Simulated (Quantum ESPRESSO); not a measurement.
**ZrO2 (Cubic zirconia): zone-centre phonons**

Aim: the zone-centre modes of ZrO2 (Cubic zirconia).

Main program and level: Quantum ESPRESSO 7.5; DFT PBE, scalar-relativistic, plane waves, PseudoDojo norm-conserving pseudopotentials.

The database entry behind the starting cell differs from later determinations by our own check (about 0.5 % short), so it need not match the best structure at ambient conditions.

## 1. The structure

The structure is cubic, space group Fm-3m (No. 225). Conventional cell: a = 5.070 Å, b = 5.070 Å, c = 5.070 Å, α = 90.00°, β = 90.00°, γ = 90.00°. Zr has 8 O at 2.20 Å nearest. O has 4 Zr at 2.20 Å nearest. Farther neighbours and most contacts between anions are not listed.

## 2. A first look

Before anything dear is run, a loose run with smearing shows whether this is a metal and how far the cell is from rest.

probe.in reads:

```
&control
   calculation = 'scf'
   prefix = 'x'
   outdir = './tmp'
   pseudo_dir = './pseudo'
   tprnfor = .true.
   tstress = .true.
   verbosity = 'high'
/
&system
   ibrav = 0
   nat = 3
   ntyp = 2
   ecutwfc = 92.0
   occupations = 'smearing'
   smearing = 'gaussian'
   degauss = 0.01
/
&electrons
   conv_thr = 1.0d-07
   mixing_beta = 0.7
   electron_maxstep = 100
/
ATOMIC_SPECIES
 Zr     91.2240  Zr.upf
 O      15.9990  O.upf
CELL_PARAMETERS angstrom
    -2.535000000    0.000000000    2.535000000
     0.000000000    2.535000000    2.535000000
    -2.535000000    2.535000000    0.000000000
ATOMIC_POSITIONS crystal
 Zr     0.000000000   0.000000000   0.000000000
 O      0.750000000   0.750000000   0.750000000
 O      0.250000000   0.250000000   0.250000000
K_POINTS automatic
 6 6 6 0 0 0
```

Command:

```
$ OMP_NUM_THREADS=1 mpirun -n 4 pw.x -nk 4 -in probe.in > probe.out
```

The program printed:

```text
[banners, grids, parts of the stress and lines that vanish by symmetry left out]
Program PWSCF v.7.5
     Message from routine setup:
     using ibrav=0 with symmetry is DISCOURAGED, use correct ibrav instead
[...]
kinetic-energy cutoff     =      92.0000  Ry
     charge density cutoff     =     368.0000  Ry
     scf convergence threshold =      1.0E-07
[...]
Exchange-correlation= PBE
                           (   1   4   3   4   0   0   0)
[...]
48 Sym. Ops., with inversion, found
[...]
(     0          1          0      )
                  (     0          0          1      )
[...]
(  0.0000000  1.0000000  0.0000000 )
                  ( -0.0000000 -0.0000000  1.0000000 )
[...]
(     1          0         -1      )
                  (     0          0         -1      )
[...]
(     0          1         -1      )
                  (     0          1          0      )
[...]
( -1.0000000  0.0000000  0.0000000 )
                  (  0.0000000  1.0000000 -0.0000000 )
[...]
number of k points=    16  Gaussian smearing, width (Ry)=  0.0100
[...]
End of self-consistent calculation
[...]
the Fermi energy is    13.8572 ev
!    total energy              =    -167.81257168 Ry
[...]
convergence has been achieved in   8 iterations
[...]
atom    1 type  1   force =    -0.00000000   -0.00000000    0.00000000
     atom    2 type  2   force =    -0.00000000   -0.00000000    0.00000000
     atom    3 type  2   force =    -0.00000000   -0.00000000   -0.00000000
[...]
Total force =     0.000000     Total SCF correction =     0.000000
[...]
total   stress  (Ry/bohr**3)                   (kbar)     P=       63.81
[...]
XML data file, charge density, pseudopotentials, collected wavefunctions

   JOB DONE.
```

The job ended after 4 s (4 MPI ranks of Intel Xeon Platinum 8375C at 2.90GHz (Ice Lake), shared host; 15 s of CPU time).

Numbers from this step:

| Quantity | Value |
| --- | --- |
| volume per atom | 10.86 Å³ |
| pressure | 6.381 GPa |
| gap on the k-mesh | 3.400 eV |

A gap of 3.4 eV opens on this mesh, so the crystal is taken as an insulator; the start stands at 6.4 GPa.

## 3. Relaxation

The relaxation runs at a cutoff a fifth above that of the response, since stress converges more slowly with the basis than frequencies do. Forces and stress are brought to rest with tight thresholds.

relax.in reads:

```
&control
   calculation = 'vc-relax'
   prefix = 'x'
   outdir = './tmp'
   pseudo_dir = './pseudo'
   tprnfor = .true.
   tstress = .true.
   forc_conv_thr = 2.0d-05
   etot_conv_thr = 1.0d-07
   nstep = 40
/
&system
   ibrav = 0
   nat = 3
   ntyp = 2
   ecutwfc = 110
   occupations = 'fixed'
   nbnd = 14
/
&electrons
   conv_thr = 1.0d-11
   mixing_beta = 0.7
   electron_maxstep = 100
/
&ions
/
&cell
   press_conv_thr = 0.2
/
ATOMIC_SPECIES
 Zr     91.2240  Zr.upf
 O      15.9990  O.upf
CELL_PARAMETERS angstrom
    -2.535000000    0.000000000    2.535000000
     0.000000000    2.535000000    2.535000000
    -2.535000000    2.535000000    0.000000000
ATOMIC_POSITIONS crystal
 Zr     0.000000000   0.000000000   0.000000000
 O      0.750000000   0.750000000   0.750000000
 O      0.250000000   0.250000000   0.250000000
K_POINTS automatic
 8 8 8 0 0 0
```

Command:

```
$ OMP_NUM_THREADS=1 mpirun -n 4 pw.x -nk 4 -in relax.in > relax.out
```

The program printed:

```text
[banners, grids, parts of the stress and lines that vanish by symmetry left out]
[banner, memory and clock lines left out]
Program PWSCF v.7.5

[...]
kinetic-energy cutoff     =     110.0000  Ry
     charge density cutoff     =     440.0000  Ry
     scf convergence threshold =      1.0E-11
[...]
energy convergence thresh.=      1.0E-07
     force convergence thresh. =      2.0E-05
     press convergence thresh. =      2.0E-01
     Exchange-correlation= PBE
                           (   1   4   3   4   0   0   0)
[...]
48 Sym. Ops., with inversion, found
[...]
number of k points=    29
[...]
End of self-consistent calculation
[...]
highest occupied, lowest unoccupied level (ev):    12.4144   15.8135
!    total energy              =    -167.81259978 Ry
[...]
convergence has been achieved in  13 iterations
[...]
atom    1 type  1   force =     0.00000000   -0.00000000    0.00000000
     atom    2 type  2   force =     0.00000000   -0.00000000    0.00000000
     atom    3 type  2   force =    -0.00000000    0.00000000   -0.00000000
     Total force =     0.000000     Total SCF correction =     0.000000
[...]
total   stress  (Ry/bohr**3)                   (kbar)     P=       63.31
[...]
number of bfgs steps    =   0
[...]
CELL_PARAMETERS (angstrom)
[...]
ATOMIC_POSITIONS (crystal)
Zr               0.0000000000       -0.0000000000       -0.0000000000
O                0.7500000000        0.7500000000        0.7500000000
O                0.2500000000        0.2500000000        0.2500000000
[...]
New effective cutoffs (rho, wfc):  428.97  107.64
[...]
End of self-consistent calculation
[...]
highest occupied, lowest unoccupied level (ev):    11.8922   15.2013
!    total energy              =    -167.81370720 Ry
[...]
convergence has been achieved in  10 iterations
[...]
atom    1 type  1   force =     0.00000000    0.00000000    0.00000000
     atom    2 type  2   force =     0.00000000    0.00000000   -0.00000000
     atom    3 type  2   force =    -0.00000000   -0.00000000    0.00000000
     Total force =     0.000000     Total SCF correction =     0.000000
[...]
total   stress  (Ry/bohr**3)                   (kbar)     P=      -15.71
[...]
number of bfgs steps    =   1
[...]
CELL_PARAMETERS (angstrom)
[...]
ATOMIC_POSITIONS (crystal)
Zr               0.0000000000        0.0000000000       -0.0000000000
[...]
New effective cutoffs (rho, wfc):  430.82  108.10
[...]
End of self-consistent calculation
[...]
highest occupied, lowest unoccupied level (ev):    11.9962   15.3236
!    total energy              =    -167.81378893 Ry
[...]
convergence has been achieved in  13 iterations
[...]
atom    1 type  1   force =    -0.00000000   -0.00000000   -0.00000000
     atom    2 type  2   force =    -0.00000000   -0.00000000   -0.00000000
     atom    3 type  2   force =     0.00000000    0.00000000    0.00000000
     Total force =     0.000000     Total SCF correction =     0.000000
[...]
total   stress  (Ry/bohr**3)                   (kbar)     P=       -0.64
[...]
number of bfgs steps    =   2
[...]
CELL_PARAMETERS (angstrom)
[...]
ATOMIC_POSITIONS (crystal)
[...]
New effective cutoffs (rho, wfc):  430.90  108.12
[...]
End of self-consistent calculation
[...]
highest occupied, lowest unoccupied level (ev):    12.0006   15.3288
!    total energy              =    -167.81378907 Ry
[...]
convergence has been achieved in   7 iterations
[...]
atom    1 type  1   force =    -0.00000000   -0.00000000   -0.00000000
     atom    2 type  2   force =     0.00000000   -0.00000000   -0.00000000
     atom    3 type  2   force =    -0.00000000    0.00000000    0.00000000
     Total force =     0.000000     Total SCF correction =     0.000000
[...]
total   stress  (Ry/bohr**3)                   (kbar)     P=        0.01
[...]
number of bfgs steps    =   3
[...]
small trust_radius: resetting bfgs history
[...]
CELL_PARAMETERS (angstrom)
[...]
ATOMIC_POSITIONS (crystal)
[...]
New effective cutoffs (rho, wfc):  430.90  108.12
[...]
End of self-consistent calculation
[...]
highest occupied, lowest unoccupied level (ev):    12.0005   15.3287
!    total energy              =    -167.81378907 Ry
[...]
convergence has been achieved in   3 iterations
[...]
atom    1 type  1   force =     0.00000000    0.00000000    0.00000000
     atom    2 type  2   force =    -0.00000000   -0.00000000   -0.00000000
     atom    3 type  2   force =    -0.00000000    0.00000000    0.00000000
     Total force =     0.000000     Total SCF correction =     0.000000
[...]
total   stress  (Ry/bohr**3)                   (kbar)     P=       -0.00
[...]
bfgs converged in   5 scf cycles and   4 bfgs steps
[...]
End of BFGS Geometry Optimization
     Final enthalpy           =    -167.8137890674 Ry
     File ./tmp/x.bfgs deleted, as requested
[...]
CELL_PARAMETERS (angstrom)
[...]
ATOMIC_POSITIONS (crystal)
[...]
O                0.7500000000        0.7500000000        0.7500000000
O                0.2500000000        0.2500000000        0.2500000000
[...]
Final scf calculation at the relaxed structure.
[...]
kinetic-energy cutoff     =     110.0000  Ry
     charge density cutoff     =     440.0000  Ry
     scf convergence threshold =      1.0E-13
[...]
press convergence thresh. =      2.0E-01
     Exchange-correlation= PBE
                           (   1   4   3   4   0   0   0)
[...]
48 Sym. Ops., with inversion, found
[...]
number of k points=    29
[...]
End of self-consistent calculation
[...]
highest occupied, lowest unoccupied level (ev):    12.0005   15.3287
!    total energy              =    -167.81379161 Ry
[...]
convergence has been achieved in  19 iterations
[...]
atom    1 type  1   force =     0.00000000    0.00000000    0.00000000
     atom    2 type  2   force =    -0.00000000   -0.00000000   -0.00000000
     atom    3 type  2   force =    -0.00000000    0.00000000    0.00000000
     Total force =     0.000000     Total SCF correction =     0.000000
[...]
total   stress  (Ry/bohr**3)                   (kbar)     P=        0.00
[...]
XML data file, charge density, pseudopotentials, collected wavefunctions
```

It took 47 s on 4 MPI ranks.

The steps of the relaxation:

| step | energy less that of the first step (eV) | largest force (eV/Å) | pressure (GPa) | volume (Å³) |
| --- | --- | --- | --- | --- |
| 1 | 0.0000 | 0.0000 | 6.33 | 32.58 |
| 2 | -0.0151 | 0.0000 | -1.57 | 33.64 |
| 3 | -0.0162 | 0.0000 | -0.06 | 33.43 |
| 4 | -0.0162 | 0.0000 | 0.00 | 33.42 |
| 5 | -0.0162 | 0.0000 | 0.00 | 33.42 |
| 6 | -0.0162 | 0.0000 | 0.00 | 33.42 |

| conventional cell, symmetrised | before | after | change |
| --- | --- | --- | --- |
| a (Å) | 5.070 | 5.113 | +0.8 % |
| b (Å) | 5.070 | 5.113 | +0.8 % |
| c (Å) | 5.070 | 5.113 | +0.8 % |
| volume (Å³/atom) | 10.86 | 11.14 | +2.6 % |

The relaxed structure:

```
Zr O
1.0
    -2.55653    0.00000    2.55653
     0.00000    2.55653    2.55653
    -2.55653    2.55653    0.00000
Zr O
1 2
Direct
  0.00000 0.00000 0.00000
  0.75000 0.75000 0.75000
  0.25000 0.25000 0.25000
```

The last row of the table of steps is pw.x's closing run on a basis chosen anew for the final cell, so its energy can jump.

This step gave:

```yaml
volume_per_atom: 11.14 Å³
pressure: 0 GPa
gap_on_the_k_mesh: 3.328 eV
```

The volume changes by +2.6 % from the cell with which this run began.

## 4. Self-consistent run for the response

Perturbation theory inherits every error of the wavefunctions, so the threshold is set near the limit of the arithmetic. With a gap, occupations are fixed, which also allows the response to an electric field.

scf.in reads:

```
&control
   calculation = 'scf'
   prefix = 'x'
   outdir = './tmp'
   pseudo_dir = './pseudo'
   tprnfor = .true.
   tstress = .true.
/
&system
   ibrav = 0
   nat = 3
   ntyp = 2
   ecutwfc = 92.0
   occupations = 'fixed'
   nbnd = 14
/
&electrons
   conv_thr = 1.0d-12
   mixing_beta = 0.7
   electron_maxstep = 100
/
ATOMIC_SPECIES
 Zr     91.2240  Zr.upf
 O      15.9990  O.upf
CELL_PARAMETERS angstrom
    -2.556530234    0.000000000    2.556530234
     0.000000000    2.556530234    2.556530234
    -2.556530234    2.556530234    0.000000000
ATOMIC_POSITIONS crystal
 Zr     0.000000000   0.000000000   0.000000000
 O      0.750000000   0.750000000   0.750000000
 O      0.250000000   0.250000000   0.250000000
K_POINTS automatic
 8 8 8 0 0 0
```

Command:

```
$ OMP_NUM_THREADS=1 mpirun -n 4 pw.x -nk 4 -in scf.in > scf.out
```

The program printed:

```text
[banners, grids, parts of the stress and lines that vanish by symmetry left out]
[banner, memory and clock lines left out]
Program PWSCF v.7.5

[...]
kinetic-energy cutoff     =      92.0000  Ry
     charge density cutoff     =     368.0000  Ry
     scf convergence threshold =      1.0E-12
[...]
Exchange-correlation= PBE
                           (   1   4   3   4   0   0   0)
[...]
48 Sym. Ops., with inversion, found
[...]
number of k points=    29
[...]
End of self-consistent calculation
[...]
highest occupied, lowest unoccupied level (ev):    12.0006   15.3287
!    total energy              =    -167.81376522 Ry
[...]
convergence has been achieved in  16 iterations
[...]
atom    1 type  1   force =     0.00000000    0.00000000    0.00000000
     atom    2 type  2   force =    -0.00000000    0.00000000   -0.00000000
     atom    3 type  2   force =     0.00000000   -0.00000000    0.00000000
     Total force =     0.000000     Total SCF correction =     0.000000
[...]
total   stress  (Ry/bohr**3)                   (kbar)     P=        0.03
[...]
XML data file, charge density, pseudopotentials, collected wavefunctions
```

The job ended after 11 s (4 MPI ranks).

Numbers from this step:

| Property | Result |
| --- | --- |
| pressure | 0.003000 GPa |

The cell stands at 0.0030 GPa, close enough for phonons.

[end of part 1 of 5]

[Host names and launcher messages were left out of these logs when they were recorded.]

[Logs are printed without paths, hosts, clocks, repeated set-up lines and the standing remarks that a program may print on its own settings, such as how far it seeks lower states.]

[Hosts, paths, dates, database ids (printed as entryN), source tags and the programs' standing remarks are cut or masked in the printed files.]
